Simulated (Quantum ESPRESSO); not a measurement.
**Magnetic state of BaCoSO from several starts**

Wanted: the moments of BaCoSO and the energy of each order that was tried.

Method: LDA; plane waves with GBRV 1.5 LDA potentials, no spin-orbit coupling, in Quantum ESPRESSO 7.5.

**What experiment says.**

For BaCoSO, orthorhombic, BaZnSO type (powder from earlier work), “Magnetic and Electronic Properties of Single-Crystalline BaCoSO” (2019, arxiv:1911.03076) quotes earlier work: moment (Co ordered moment, earlier neutron powder diffraction) 2.75 ± 0.02 μB [Literature value quoted for comparison; measurement temperature not stated; this work's …].

## (1) The structure

The structure is orthorhombic, space group Cmcm (No. 63). Conventional cell: a = 4.035 Å, b = 12.914 Å, c = 6.180 Å, α = 90.00°, β = 90.00°, γ = 90.00°. Nearest to Ba lie 4 O at 2.93 Å and 5 S at 3.24 to 3.93 Å and 7 Co at 3.36 to 3.77 Å. Nearest to Co lie 2 O at 1.97 Å and 2 S at 2.37 Å. S has 2 Co at 2.37 Å and 5 Ba at 3.24 to 3.93 Å nearest. Nearest to O lie 2 Co at 1.97 Å and 4 Ba at 2.93 Å. Farther neighbours and most contacts between anions are not listed.

The cell comes from Materials Project 2023-11-01, a database of computed structures, and need not be the stable phase.

## (2) Run 1 (ferro ++)

The signs are those of the starting moments on the seeded atoms, the atoms that are given a moment.

Input file pw.in:

```
&CONTROL
  calculation = 'scf'
  prefix = 'pwscf'
  outdir = './tmp'
  pseudo_dir = './pseudo'
  disk_io = 'nowf'
/
&SYSTEM
  ibrav = 0
  celldm(1) = 8
  nat = 8
  ntyp = 4
  ecutwfc = 40
  ecutrho = 280
  nbnd = 54
  occupations = 'smearing'
  smearing = 'fd'
  degauss = 0.00367493
  nspin = 2
  starting_magnetization(1) = 0
  starting_magnetization(2) = 0.1765
  starting_magnetization(3) = 0
  starting_magnetization(4) = 0
/
&ELECTRONS
  conv_thr = 1.6d-08
  electron_maxstep = 150
  mixing_beta = 0.3
/
ATOMIC_SPECIES
Ba    137.3270 ba_lda_v1.uspp.F.UPF
Co     58.9332 co_lda_v1.2.uspp.F.UPF
S      32.0600 s_lda_v1.4.uspp.F.UPF
O      15.9990 o_lda_v1.2.uspp.F.UPF
CELL_PARAMETERS alat
   0.4766149123648   -1.5252208681147    0.0000000000000
   0.4766149123648    1.5252208681147    0.0000000000000
   0.0000000000000    0.0000000000000    1.4597057168843
ATOMIC_POSITIONS crystal
Ba      0.6136220000    0.3863780000    0.2500000000
Ba      0.3863780000    0.6136220000    0.7500000000
Co      0.9056390000    0.0943610000    0.2500000000
Co      0.0943610000    0.9056390000    0.7500000000
S       0.3095670000    0.6904330000    0.2500000000
S       0.6904330000    0.3095670000    0.7500000000
O       0.0000000000    0.0000000000    0.5000000000
O       0.0000000000    0.0000000000    0.0000000000
K_POINTS automatic
6 6 6 0 0 0
```

Command:

```console
$ OMP_NUM_THREADS=1 mpirun -n 4 pw.x -nk 4 -in pw.in > pw.out
```

Output:

```text
Program PWSCF v.7.5 starts

     Message from routine setup:
     using ibrav=0 with symmetry is DISCOURAGED, use correct ibrav instead

     K-points division:     npool     =       4
     Subspace diagonalization in iterative solution of the eigenvalue problem:

     G-vector sticks info
     --------------------
     sticks:   dense  smooth     PW     G-vecs:    dense   smooth      PW
     Sum        2077    1187    379                85979    37137    6833

     Using Slab Decomposition

     bravais-lattice index     =            0
     lattice parameter (alat)  =       8.0000  a.u.
     unit-cell volume          =    1086.5898 (a.u.)^3
     number of atoms/cell      =            8
     number of atomic types    =            4
     number of electrons       =        78.00
     number of Kohn-Sham states=           54
     kinetic-energy cutoff     =      40.0000  Ry
     charge density cutoff     =     280.0000  Ry
     scf convergence threshold =      1.6E-08
     mixing beta               =       0.3000
     number of iterations used =            8  plain     mixing
     Exchange-correlation= SLA  PZ   NOGX NOGC
                           (   1   1   0   0   0   0   0)

     celldm(1)=   8.000000  celldm(2)=   0.000000  celldm(3)=   0.000000
     celldm(4)=   0.000000  celldm(5)=   0.000000  celldm(6)=   0.000000

     crystal axes: (cart. coord. in units of alat)
               a(1) = (   0.476615  -1.525221   0.000000 )
               a(2) = (   0.476615   1.525221   0.000000 )
               a(3) = (   0.000000   0.000000   1.459706 )

     reciprocal axes: (cart. coord. in units 2 pi/alat)
               b(1) = (  1.049065 -0.327821  0.000000 )
               b(2) = (  1.049065  0.327821 -0.000000 )
               b(3) = ( -0.000000  0.000000  0.685070 )

     PseudoPot. # 1 for Ba read from file:
     ba_lda_v1.uspp.F.UPF
     Pseudo is Ultrasoft + core correction, Zval = 10.0
     Generated by new atomic code, or converted to UPF format
     Using radial grid of  907 points,  7 beta functions with:
                l(1) =   0
                l(2) =   0
                l(3) =   1
                l(4) =   1
                l(5) =   2
                l(6) =   2
                l(7) =   3
     Q(r) pseudized with  6 coefficients,  rinner =    1.700   1.700   1.700
                                                       1.700   1.700   1.700
                                                       1.700

     PseudoPot. # 2 for Co read from file:
     co_lda_v1.2.uspp.F.UPF
     Pseudo is Ultrasoft + core correction, Zval = 17.0
     Generated by new atomic code, or converted to UPF format
     Using radial grid of  863 points,  6 beta functions with:
                l(1) =   0
                l(2) =   0
                l(3) =   1
                l(4) =   1
                l(5) =   2
                l(6) =   2
     Q(r) pseudized with  8 coefficients,  rinner =    1.200   1.200   1.200
                                                       1.200   1.200

     PseudoPot. # 3 for S  read from file:
     s_lda_v1.4.uspp.F.UPF
     Pseudo is Ultrasoft + core correction, Zval =  6.0
     Generated by new atomic code, or converted to UPF format
     Using radial grid of  907 points,  6 beta functions with:
                l(1) =   0
                l(2) =   0
                l(3) =   1
                l(4) =   1
                l(5) =   2
                l(6) =   2
     Q(r) pseudized with  8 coefficients,  rinner =    1.300   1.300   1.300
                                                       1.300   1.300

     PseudoPot. # 4 for O  read from file:
     o_lda_v1.2.uspp.F.UPF
     Pseudo is Ultrasoft + core correction, Zval =  6.0
     Generated by new atomic code, or converted to UPF format
     Using radial grid of  737 points,  5 beta functions with:
                l(1) =   0
                l(2) =   0
                l(3) =   1
                l(4) =   1
                l(5) =   2
     Q(r) pseudized with  8 coefficients,  rinner =    0.900   0.900   0.900
                                                       0.900   0.900

     atomic species   valence    mass     pseudopotential
     Ba               10.00   137.32700     Ba( 1.00)
     Co               17.00    58.93320     Co( 1.00)
     S                 6.00    32.06000     S ( 1.00)
     O                 6.00    15.99900     O ( 1.00)

     Starting magnetic structure
     atomic species   magnetization
     Ba              0.000
     Co              0.176
     S               0.000
     O               0.000

      8 Sym. Ops., with inversion, found ( 4 have fractional translation)

   Cartesian axes

     site n.     atom                  positions (alat units)
         1        Ba     tau(   1) = (   0.4766149  -0.3465973   0.3649264  )
         2        Ba     tau(   2) = (   0.4766149   0.3465973   1.0947793  )
         3        Co     tau(   3) = (   0.4766149  -1.2373781   0.3649264  )
         4        Co     tau(   4) = (   0.4766149   1.2373781   1.0947793  )
         5        S      tau(   5) = (   0.4766149   0.5809048   0.3649264  )
         6        S      tau(   6) = (   0.4766149  -0.5809048   1.0947793  )
         7        O      tau(   7) = (   0.0000000   0.0000000   0.7298529  )
         8        O      tau(   8) = (   0.0000000   0.0000000   0.0000000  )

     number of k points=    52  Fermi-Dirac smearing, width (Ry)=  0.0037
                       cart. coord. in units 2pi/alat
        k(    1) = (   0.0000000   0.0000000   0.0000000), wk =   0.0046296
        k(    2) = (   0.0000000   0.0000000   0.1141783), wk =   0.0092593
        k(    3) = (   0.0000000   0.0000000   0.2283565), wk =   0.0092593
        k(    4) = (   0.0000000   0.0000000  -0.3425348), wk =   0.0046296
        k(    5) = (   0.1748442   0.0546369   0.0000000), wk =   0.0185185
        [... 47 further k-points ...]

     Dense  grid:    85979 G-vectors     FFT dimensions: (  72,  72,  64)

     Smooth grid:    37137 G-vectors     FFT dimensions: (  54,  54,  48)

     Check: negative core charge=   -0.000013
     Generating pointlists ...
     new r_m :   0.2859 (alat units)  2.2874 (a.u.) for type    1
     new r_m :   0.1917 (alat units)  1.5338 (a.u.) for type    2
     new r_m :   0.2308 (alat units)  1.8464 (a.u.) for type    3
     new r_m :   0.1917 (alat units)  1.5338 (a.u.) for type    4

     Initial potential from superposition of free atoms

     starting charge      75.9745, renormalised to      78.0000

     negative rho (up, down):  1.007E-01 1.007E-01
     Starting wfcs are   68 randomized atomic wfcs

     Self-consistent Calculation

     iteration #  1     ecut=    40.00 Ry     beta= 0.30
     Davidson diagonalization with overlap
     ethr =  1.00E-02,  avg # of iterations =  2.9

     negative rho (up, down):  9.600E-02 9.461E-02

     total energy              =    -846.75975623 Ry
     estimated scf accuracy    <      10.64698782 Ry

     total magnetization       =     6.34 Bohr mag/cell
     absolute magnetization    =     7.44 Bohr mag/cell

     iteration #  2     ecut=    40.00 Ry     beta= 0.30
     Davidson diagonalization with overlap
     ethr =  1.00E-02,  avg # of iterations =  2.6

     negative rho (up, down):  9.506E-02 9.383E-02

     total energy              =    -849.09172610 Ry
     estimated scf accuracy    <      22.47676488 Ry

     total magnetization       =     0.72 Bohr mag/cell
     absolute magnetization    =     0.86 Bohr mag/cell

     iteration #  3     ecut=    40.00 Ry     beta= 0.30
     Davidson diagonalization with overlap
     ethr =  1.00E-02,  avg # of iterations =  2.0

     negative rho (up, down):  9.409E-02 9.305E-02

     total energy              =    -850.62992962 Ry
     estimated scf accuracy    <       0.53215271 Ry

     total magnetization       =     5.48 Bohr mag/cell
     absolute magnetization    =     5.50 Bohr mag/cell

     [... further iterations left out ...]

     iteration # 12     ecut=    40.00 Ry     beta= 0.30
     Davidson diagonalization with overlap
     ethr =  3.36E-09,  avg # of iterations =  3.4

     negative rho (up, down):  9.003E-02 9.001E-02

     total energy              =    -850.67156773 Ry
     estimated scf accuracy    <       0.00000038 Ry

     total magnetization       =     5.99 Bohr mag/cell
     absolute magnetization    =     6.07 Bohr mag/cell

     iteration # 13     ecut=    40.00 Ry     beta= 0.30
     Davidson diagonalization with overlap
     ethr =  4.88E-10,  avg # of iterations =  3.9

     negative rho (up, down):  9.003E-02 9.001E-02

     total energy              =    -850.67156794 Ry
     estimated scf accuracy    <       0.00000021 Ry

     total magnetization       =     5.99 Bohr mag/cell
     absolute magnetization    =     6.07 Bohr mag/cell

     iteration # 14     ecut=    40.00 Ry     beta= 0.30
     Davidson diagonalization with overlap
     ethr =  2.70E-10,  avg # of iterations =  1.8

     negative rho (up, down):  9.004E-02 9.001E-02

     total energy              =    -850.67156796 Ry
     estimated scf accuracy    <       0.00000002 Ry

     total magnetization       =     5.99 Bohr mag/cell
     absolute magnetization    =     6.07 Bohr mag/cell

     iteration # 15     ecut=    40.00 Ry     beta= 0.30
     Davidson diagonalization with overlap
     ethr =  2.70E-11,  avg # of iterations =  3.0

     negative rho (up, down):  9.004E-02 9.001E-02

     Magnetic moment per site  (integrated on atomic sphere of radius R)
     atom   1 (R=0.286)  charge=  7.0387  magn= -0.0021
     atom   2 (R=0.286)  charge=  7.0387  magn= -0.0021
     atom   3 (R=0.192)  charge= 14.2527  magn=  2.2152
     atom   4 (R=0.192)  charge= 14.2527  magn=  2.2152
     atom   5 (R=0.231)  charge=  3.9703  magn=  0.1671
     atom   6 (R=0.231)  charge=  3.9703  magn=  0.1671
     atom   7 (R=0.192)  charge=  5.2902  magn=  0.3137
     atom   8 (R=0.192)  charge=  5.2902  magn=  0.3137

     End of self-consistent calculation

     Number of k-points >= 100: set verbosity='high' to print the bands.

     the Fermi energy is     8.7878 ev

!    total energy              =    -850.67156797 Ry
     estimated scf accuracy    <          2.4E-09 Ry
     smearing contrib. (-TS)   =      -0.00337045 Ry
     internal energy E=F+TS    =    -850.66819751 Ry

     The total energy is F=E-TS. E is the sum of the following terms:
     one-electron contribution =    -609.91298395 Ry
     hartree contribution      =     338.74414508 Ry
     xc contribution           =    -151.00136142 Ry
     ewald contribution        =    -428.49799722 Ry

     total magnetization       =     5.99 Bohr mag/cell
     absolute magnetization    =     6.07 Bohr mag/cell

     convergence has been achieved in  15 iterations

=------------------------------------------------------------------------------=
   JOB DONE.
=------------------------------------------------------------------------------=
```

Wall time 5.1 min (4 MPI ranks of Arm Neoverse V1, shared host); peak memory 1.5 GiB.

Spin moment in the atom's sphere by atom:

| atom | spin moment in the atom's sphere (μB) |
| --- | --- |
| Ba1 | 0.00 |
| Ba2 | 0.00 |
| Co3 | 2.22 |
| Co4 | 2.22 |
| S5 | 0.17 |
| S6 | 0.17 |
| O7 | 0.31 |
| O8 | 0.31 |

Numbers from this step:

| Quantity | Value |
| --- | --- |
| smearing term TS | 0.04586 eV |
| magnetization | 5.992 μB |
| absolute magnetization | 6.071 μB |
| final state | ferromagnetic |

Spin density in the bc plane of the conventional cell at fractional x = 0.000, with atoms of Ba and Co and S and O within 0.2 Å of it.

Ten even steps from '0' (0.0 e/Å³) to '9' (7.0 e/Å³), each cell a mean:
```
000000000000000000000000000000000000
000000000000000000000000000000000000
000000000000000000000000000000001100
000000000000000000000000000000016500
000000000000000000000000000000017500
000000000000000000000000000000001100
000000000000000000000000000000000000
000000000000000000000000000000000000
000000000000000000000000000000000000
000000000000000000000000000000000000
000000000000000000000000000000000000
001420000000000000000000000000000000
002940000000000000000000000000000000
001420000000000000000000000000000000
000000000000000000000000000000000000
000000000000000000000000000000000000
000000000000000000000000000000000000
```
Columns run along b (12.9 Å), rows up along c (6.2 Å), edges of the conventional cell, whose origin can differ from the input's. Atoms in or near the plane, at fractional coordinates: Ba at (0.39, 0.25), Ba at (0.61, 0.75), Co at (0.09, 0.25), Co at (0.91, 0.75), S at (0.69, 0.25), S at (0.31, 0.75), O at (0.00, 0.50), O at (0.00, 0.00).

Valence density in the bc plane of the conventional cell at fractional x = 0.000, with atoms of Ba and Co and S and O within 0.2 Å of it. It is the smooth field of the valence electrons, not physical close to the nuclei.

Ten steps, logarithmic in the rise over the least value, from '0' (-1 e/Å³) to '9' (41 e/Å³), each cell a mean:
```
643222222222222222222232222222222345
433222222333332222223333322222233334
322222223333332222233434332222346533
222222223333333222234213332222369853
222222223333333222234213432222369853
322222223333332222233434332222346533
433222222333332222223333322222233334
643222222222222222222232222222222345
653222222222222222222222222222222346
543322222222333322222222332222222234
333433222223344332222233333322222233
336874222223433433222233333322222222
247985322223410333222233333322222222
336874222223433433222233333322222222
333433222223344332222233333322222233
543322222222333322222223333222222234
653222222222222222222222222222222346
```
Columns run along b (12.9 Å), rows up along c (6.2 Å), edges of the conventional cell, whose origin can differ from the input's. Atoms in or near the plane, at fractional coordinates: Ba at (0.39, 0.25), Ba at (0.61, 0.75), Co at (0.09, 0.25), Co at (0.91, 0.75), S at (0.69, 0.25), S at (0.31, 0.75), O at (0.00, 0.50), O at (0.00, 0.00).

(Continued in part 2 of 2.)

[Logs and program files are shortened in this print: banners, set-up blocks, solver, clock and traceback lines can be left out without a mark of their own.]

[Logs are printed without paths, hosts, clocks, repeated set-up lines and the standing remarks that a program may print on its own settings, such as how far it seeks lower states.]

[Hosts, paths, dates, database ids (printed as entryN), source tags and the programs' standing remarks are cut or masked in the printed files.]

[Where a cell is said to come from a database of computed structures, the database is the Materials Project.]
